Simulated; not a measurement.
# Collinear magnetic orders of SrFe2As2

Does SrFe2As2 prefer parallel or opposed moments?

Calculated with an electronic-structure code; PBE; plane-wave spin-polarised DFT, collinear, PAW, self-consistent single point; PAW set soft_1.

**Measured values to reproduce.**

For SrFe2As2, orthorhombic, distorted ThCr2Si2-type (from an earlier study), “Magnetic and lattice coupling in single-crystal SrFe2As2: A neutron scattering study” (2009, arxiv:0908.4253) quotes earlier work: moment (ordered moment per Fe from muon spin rotation) 0.8 μB [Literature value from a local probe, moment inferred indirectly; sample form and …].

Report form: the programs' logs are mostly left out.

In doubt: couplings from runs with rigid moments are approximate, which bears on exchange couplings and what follows from them.

**1. Set-up**

Symmetry: Fmmm, No. 69, orthorhombic system. Conventional cell: a = 5.518 Å, b = 5.578 Å, c = 12.296 Å, α = 90.00°, β = 90.00°, γ = 90.00°. Sr has 8 As at 3.24 to 3.27 Å nearest. Fe has 4 As at 2.39 Å nearest. Nearest to As lie 4 Fe at 2.39 Å and 4 Sr at 3.24 to 3.27 Å. Farther neighbours are not listed.

**2. Start 1: ferro ++**

The first start has every moment pointing the same way.

The input, input.yaml:

```yaml
crystal:
  lattice:
    - [0.0, 2.78915, 6.14825]
    - [2.75875, 0.0, 6.14825]
    - [2.75875, 2.78915, 0.0]
  atoms:
    - { symbol: Sr, position: [0.0, 0.0, 0.0] }
    - { symbol: Fe, position: [0.75, 0.75, 0.75], spin: 2.8 }
    - { symbol: Fe, position: [0.25, 0.25, 0.25], spin: 2.8 }
    - { symbol: As, position: [0.3612, 0.3612, 0.6388] }
    - { symbol: As, position: [0.6388, 0.6388, 0.3612] }
magnetization:
  spin_polarized: true
kpoints:
  mp_grid: { grid: [8, 8, 8] }
hamiltonian:
  xc: pbe
  pseudopotentials: { kind: paw, paw: { folder: soft_1 } }
scf:
  occupations: { method: fermi_dirac, width: 0.05 }
  lower_state_search: "off"
checkpoint:
  write: ground.run
  compress: false
  write_wavefunctions: false
  write_every: 100000
output:
  write_density: true
  write_potential: true
  elf: true
  volumetric_format: npy
```

Started as:

```console
$ dft run input.yaml --threads 4 --pin off --max-ram 8192MiB --backend cpu --events-out ev --progress --plain --runs-dir out
```

The job ended after 3.7 min (4 threads of Arm Neoverse V1, shared host; peak memory 2.1 GiB; 15 min of CPU time).

Site moment by atom:

```tsv
atom	site moment (μB)
Sr1	0.005
Fe2	0.638
Fe3	0.638
As4	-0.036
As5	-0.036
```

The run ends ferromagnetic, with moments up to 0.638 μB.

Spin density in the ac plane of the conventional cell at fractional y = 0.000, with atoms of Sr and As within 0.2 Å of it.

Ten even steps from '0' (-1.06 × 1e-2 e/Å³) to '9' (0.47 × 1e-2 e/Å³), each cell a mean:
```
677766545567777
566664323456665
556542365235655
455531385124555
456641000035655
456654322456654
124566544566421
201456545565201
941355545554227
433566555665434
345666656666543
556777777777665
456677767777655
234666655666543
633456555565325
821355545554216
001466545565300
235566544566542
456653211346654
456530021025655
455531497224555
556653343345665
566665433466666
777776555667777
```
Columns run along a (5.5 Å), rows up along c (12.3 Å), edges of the conventional cell, whose origin can differ from the input's. Atoms in or near the plane, at fractional coordinates: Sr at (0.00, 0.00), Sr at (0.50, 0.50), As at (0.00, 0.36), As at (0.50, 0.86), As at (0.50, 0.14), As at (0.00, 0.64).

Valence density in the ac plane of the conventional cell at fractional y = 0.000, with atoms of Sr and As within 0.2 Å of it. It is the smooth field of the valence electrons, not physical close to the nuclei.

Ten steps, logarithmic in the rise over the least value, from '0' (0 e/Å³) to '9' (33 e/Å³), each cell a mean:
```
442000000000134
321001122100012
000012587310000
000012698410000
000011243210000
000011111110000
111100000000111
642100000000125
962100000000149
641000010000125
110001343200011
000013444410000
000002444310000
211001232100012
852100000000137
962100000000148
421100000000123
111100000001111
000011111110000
000012465210000
000012798410000
100001465210000
331000111100123
443000000000244
```
Columns run along a (5.5 Å), rows up along c (12.3 Å), edges of the conventional cell, whose origin can differ from the input's. Atoms in or near the plane, at fractional coordinates: Sr at (0.00, 0.00), Sr at (0.50, 0.50), As at (0.00, 0.36), As at (0.50, 0.86), As at (0.50, 0.14), As at (0.00, 0.64).

ELF in the ac plane of the conventional cell at fractional y = 0.000, with atoms of Sr and As within 0.2 Å of it. It is the smooth field of the valence electrons, not physical close to the nuclei.

Ten even steps from '_' (0.07) to '@' (0.82), each cell a mean:
```
++@@%%::__--++++++==::__**@@##
@@##--__==##%%##%%%%**....++%%
..____--####==::--**##++..__..
____::==####--__..++##++--..__
....::--++****==++****==--::..
--------====++++++====--------
++++++==----::::::::--==++++++
--++##**==::......::--++##**--
__--####==..________::**##++..
==**%%**..__::----..__==####++
%%%%**::__++@@@@@@##::..++##%%
==--::__--@@%%::++@@**__..--==
++++--__::%%@@++##@@++__::==++
##%%##==__--##@@%%++..::**%%%%
::++##**::____....__..++##**--
__--####==::______..--**##++..
==****++--::......::--==****++
++++====----------------====++
::::----==++++++++++++==--::::
....::==**##++--==****++--::..
____..==####--__..++##**::____
--::__::**##**==++####==__..--
@@@@++..--##%%%%%%##++__::%%@@
::%%@@::__::--====--..__##@@++
```
Columns run along a (5.5 Å), rows up along c (12.3 Å), edges of the conventional cell, whose origin can differ from the input's. Atoms in or near the plane, at fractional coordinates: Sr at (0.00, 0.00), Sr at (0.50, 0.50), As at (0.00, 0.36), As at (0.50, 0.86), As at (0.50, 0.14), As at (0.00, 0.64).

**3. Start 2: antiferro +−**

Now an order with opposed moments, at the same cutoff and smearing.

input.yaml, the sections that differ from step 2:

```yaml
crystal:
  lattice:
    - [0.0, 2.78915, 6.14825]
    - [2.75875, 0.0, 6.14825]
    - [2.75875, 2.78915, 0.0]
  atoms:
    - { symbol: Sr, position: [0.0, 0.0, 0.0] }
    - { symbol: Fe, position: [0.75, 0.75, 0.75], spin: 2.8 }
    - { symbol: Fe, position: [0.25, 0.25, 0.25], spin: -2.8 }
    - { symbol: As, position: [0.3612, 0.3612, 0.6388] }
    - { symbol: As, position: [0.6388, 0.6388, 0.3612] }
# magnetization, kpoints, hamiltonian, scf, checkpoint: as in step 2
# output: removed
```

The job ended after 51 s (4 threads; peak memory 0.82 GiB; 3.4 min of CPU time).

Site moment by atom:

```tsv
atom	site moment (μB)
Sr1	0.00
Fe2	1.76
Fe3	-1.76
As4	0.00
As5	0.00
```

The run ends antiferromagnetic, with moments up to 1.76 μB, 24.1 meV an atom below the first run in free energy.

**4. Run 3 (antiferro q=(0,0,1/2) +−+−)**

Wavevectors q are in fractions of the reciprocal vectors of the first cell as typed.

This order needs a doubled cell of 10 atoms.

input.yaml, the sections that differ from step 3:

```yaml
crystal:
  lattice:
    - [0.0, 2.78915, 6.14825]
    - [2.75875, 0.0, 6.14825]
    - [5.5175, 5.5783, 0.0]
  atoms:
    - { symbol: Sr, position: [0.0, 0.0, 0.0] }
    - { symbol: Sr, position: [0.0, 0.0, 0.5] }
    - { symbol: Fe, position: [0.75, 0.75, 0.375], spin: 2.8 }
    - { symbol: Fe, position: [0.75, 0.75, 0.875], spin: -2.8 }
    - { symbol: Fe, position: [0.25, 0.25, 0.125], spin: 2.8 }
    - { symbol: Fe, position: [0.25, 0.25, 0.625], spin: -2.8 }
    - { symbol: As, position: [0.3612, 0.3612, 0.3194] }
    - { symbol: As, position: [0.3612, 0.3612, 0.8194] }
    - { symbol: As, position: [0.6388, 0.6388, 0.1806] }
    - { symbol: As, position: [0.6388, 0.6388, 0.6806] }
kpoints:
  mp_grid: { grid: [8, 8, 4] }
# magnetization, hamiltonian, scf, checkpoint: as in step 3
```

Run time: 87 s. Hardware: 4 threads; peak memory 2.6 GiB; 5.8 min of CPU time.

Site moment by atom:

```tsv
atom	site moment (μB)
Sr1	0.00
Sr2	0.00
Fe3	1.80
Fe4	-1.80
Fe5	1.80
Fe6	-1.80
As7	-0.02
As8	0.02
As9	-0.02
As10	0.02
```

The run ends antiferromagnetic, with moments up to 1.80 μB, 26.7 meV an atom below the first run in free energy.

**5. Start 4: antiferro q=(1/2,0,1/2) +−−+**

The density is converged from the given moments; the state reached depends on that start.

This order needs a doubled cell of 10 atoms.

This run holds the same structure in another cell (a 6.751 → 13.503 Å, c 7.846 → 8.748 Å, α 73.3 → 39.6°, β 72.9 → 25.4°).

input.yaml, the sections that differ from step 4:

```yaml
crystal:
  lattice:
    - [0.0, 5.5783, 12.2965]
    - [2.75875, 0.0, 6.14825]
    - [2.75875, 5.5783, 6.14825]
  atoms:
    - { symbol: Sr, position: [0.0, 0.0, 0.0] }
    - { symbol: Sr, position: [0.5, 0.0, 0.0] }
    - { symbol: Fe, position: [0.0, 0.75, 0.75], spin: 2.8 }
    - { symbol: Fe, position: [0.5, 0.75, 0.75], spin: -2.8 }
    - { symbol: Fe, position: [0.0, 0.25, 0.25], spin: -2.8 }
    - { symbol: Fe, position: [0.5, 0.25, 0.25], spin: 2.8 }
    - { symbol: As, position: [0.8612, 0.3612, 0.6388] }
    - { symbol: As, position: [0.3612, 0.3612, 0.6388] }
    - { symbol: As, position: [0.1388, 0.6388, 0.3612] }
    - { symbol: As, position: [0.6388, 0.6388, 0.3612] }
kpoints:
  mp_grid: { grid: [4, 8, 8] }
# magnetization, hamiltonian, scf, checkpoint: as in step 4
```

Run time: 42 s. Hardware: 4 threads; peak memory 1.5 GiB; 2.7 min of CPU time.

The run ends antiferromagnetic, with moments up to 1.94 μB, 54.5 meV an atom below the first run in free energy.

**6. Order 5, typed as antiferro q=(1/2,1/2,0) +−+−**

A self-consistent run from these starting moments shows which magnetic state they lead to.

This order needs a doubled cell of 10 atoms.

This run holds the same structure in another cell (b 6.739 → 12.907 Å, c 8.748 → 3.923 Å, α 39.6 → 72.3°, β 25.4 → 72.9°, γ 33.8 → 16.9°).

input.yaml, the sections that differ from step 5:

```yaml
crystal:
  lattice:
    - [0.0, 5.5783, 12.2965]
    - [2.75875, 2.78915, 12.2965]
    - [2.75875, 2.78915, 0.0]
  atoms:
    - { symbol: Sr, position: [0.0, 0.0, 0.0] }
    - { symbol: Sr, position: [0.5, 0.0, 0.0] }
    - { symbol: Fe, position: [0.0, 0.75, 0.75], spin: 2.8 }
    - { symbol: Fe, position: [0.5, 0.75, 0.75], spin: -2.8 }
    - { symbol: Fe, position: [0.0, 0.25, 0.25], spin: 2.8 }
    - { symbol: Fe, position: [0.5, 0.25, 0.25], spin: -2.8 }
    - { symbol: As, position: [0.0, 0.3612, 0.6388] }
    - { symbol: As, position: [0.5, 0.3612, 0.6388] }
    - { symbol: As, position: [0.0, 0.6388, 0.3612] }
    - { symbol: As, position: [0.5, 0.6388, 0.3612] }
# magnetization, kpoints, hamiltonian, scf, checkpoint: as in step 5
```

The job ended after 28 s (4 threads; peak memory 1.6 GiB).

The run ends antiferromagnetic, with moments up to 1.71 μB, 17.9 meV an atom below the first run in free energy.

**7. Run 6 (antiferro q=(1/2,1/2,0) +−−+)**

This order needs a doubled cell of 10 atoms.

Edit input.yaml of step 6 so:

```diff
@@ -10,4 +10,4 @@
     - { symbol: Fe, position: [0.5, 0.75, 0.75], spin: -2.8 }
-    - { symbol: Fe, position: [0.0, 0.25, 0.25], spin: 2.8 }
-    - { symbol: Fe, position: [0.5, 0.25, 0.25], spin: -2.8 }
+    - { symbol: Fe, position: [0.0, 0.25, 0.25], spin: -2.8 }
+    - { symbol: Fe, position: [0.5, 0.25, 0.25], spin: 2.8 }
     - { symbol: As, position: [0.0, 0.3612, 0.6388] }
```

Elapsed: 5.7 min, on 4 threads; peak memory 3.1 GiB.

The run ends antiferromagnetic, with moments up to 0.699 μB, 1.36 meV an atom below the first run in free energy.

**8. Ranking**

Lowest of the starts tried; no proof of the ground state. Ranking, by row:

```tsv
typed order	final state	order kept	energy over the lowest (meV an atom)	energy (meV a magnetic atom)	largest moment (μB)	net moment (μB a cell)	atoms
antiferro q=(1/2,0,1/2) +--+	antiferromagnetic	yes	0	0	1.944	0	10
antiferro q=(0,0,1/2) +-+-	antiferromagnetic	yes	27.77	69.43	1.803	0	10
antiferro +-	antiferromagnetic	yes	30.42	76.04	1.761	0	5
antiferro q=(1/2,1/2,0) +-+-	antiferromagnetic	yes	36.63	91.58	1.705	0	10
antiferro q=(1/2,1/2,0) +--+	antiferromagnetic	yes	53.15	132.9	0.699	0	10
ferro ++	ferromagnetic	yes	54.51	136.3	0.638	1.222	5
```

**9. Do the couplings give these energies?**

Couplings from a run on the lowest state (rigid moments), the nearest shells, then any above a tenth of the largest J:

```tsv
pair	distance (Å)	mean J (meV)	range within the shell (meV)
Fe–Fe	2.76	4.08	0
Fe–Fe	2.79	-26.4	0
Fe–Fe	3.92	-11.2	0
Fe–Fe	5.52	-0.834	0
Fe–Fe	5.58	-2.66	0
Fe–Fe	6.15	-3.35	0
Fe–Fe	6.18	0.0226	0
Fe–Fe	6.22	2.35	0
```

With E = −Σ J e·e over ordered pairs, summed pair by pair out to 10.31 Å, the orders cost (meV a magnetic atom):

```tsv
typed order	self-consistent	from the couplings
antiferro q=(1/2,0,1/2) +--+	0.0	0.0
antiferro q=(0,0,1/2) +-+-	69.4	92.8
antiferro +-	76.0	101.8
antiferro q=(1/2,1/2,0) +-+-	91.6	125.4
antiferro q=(1/2,1/2,0) +--+	132.9	181.7
ferro ++	136.3	187.2
```

**10. Results**

```json
{
 "lowest state found": "antiferromagnetic (typed antiferro q=(1/2,0,1/2) +−−+)",
 "largest site moment in that state": "1.94 μB",
 "net moment a cell in that state": "0 μB",
 "next state": "antiferromagnetic, 69.4 meV a magnetic atom higher"
}
```

What this shows: Of the runs that finished, the antiferromagnetic state from the start «antiferro q=(1/2,0,1/2) +−−+» lies lowest, with moments up to 1.94 μB, 69 meV a magnetic atom below the next, another antiferromagnetic state. A coupling run on the lowest state with moments reads a negative rotation (-52 meV a cell at q = (0.00, -0.50, -0.50) of its cell, a point of a coarse mesh), so another order, collinear or not, may lie lower; for orders in the ranking the self-consistent energies outweigh this reading. The couplings rank the orders as the self-consistent runs do; the largest miss is 51.0 meV, on an order at 136 meV.

Caveats: Only free energies at a smearing of 0.05 eV are compared; with states at the Fermi level the differences shift at zero width. Only 6 distinct end states were reached, which is no proof of the ground state: further patterns and wavevectors are not in the ranking. Computed site moments are spin alone, inside a sphere; measured ones hold the orbital part as well. The cell is a database entry; whether it is the phase that this substance takes at low temperature was not checked, so the results belong to this structure alone. The program's own search for lower states was off in the run that this rests on.

Comparison with the measured values:

```
        quantity  measured              PBE
moment (Fe) (μB)       0.8  1.94 (+143.1 %)
```

Measured values from arxiv:0908.4253 (2009).

**Verdict.** The moment is off by +143.1 %. No cell relaxation is part of this session.

[Logs and program files are shortened in this print: banners, set-up blocks, solver, clock and traceback lines can be left out without a mark of their own.]

[Logs are printed without paths, hosts, clocks, repeated set-up lines and the standing remarks that a program may print on its own settings, such as how far it seeks lower states.]

[Hosts, paths, dates, database ids (printed as entryN), source tags and the programs' standing remarks are cut or masked in the printed files.]

[Where a cell is said to come from a database of computed structures, the database is the Materials Project.]
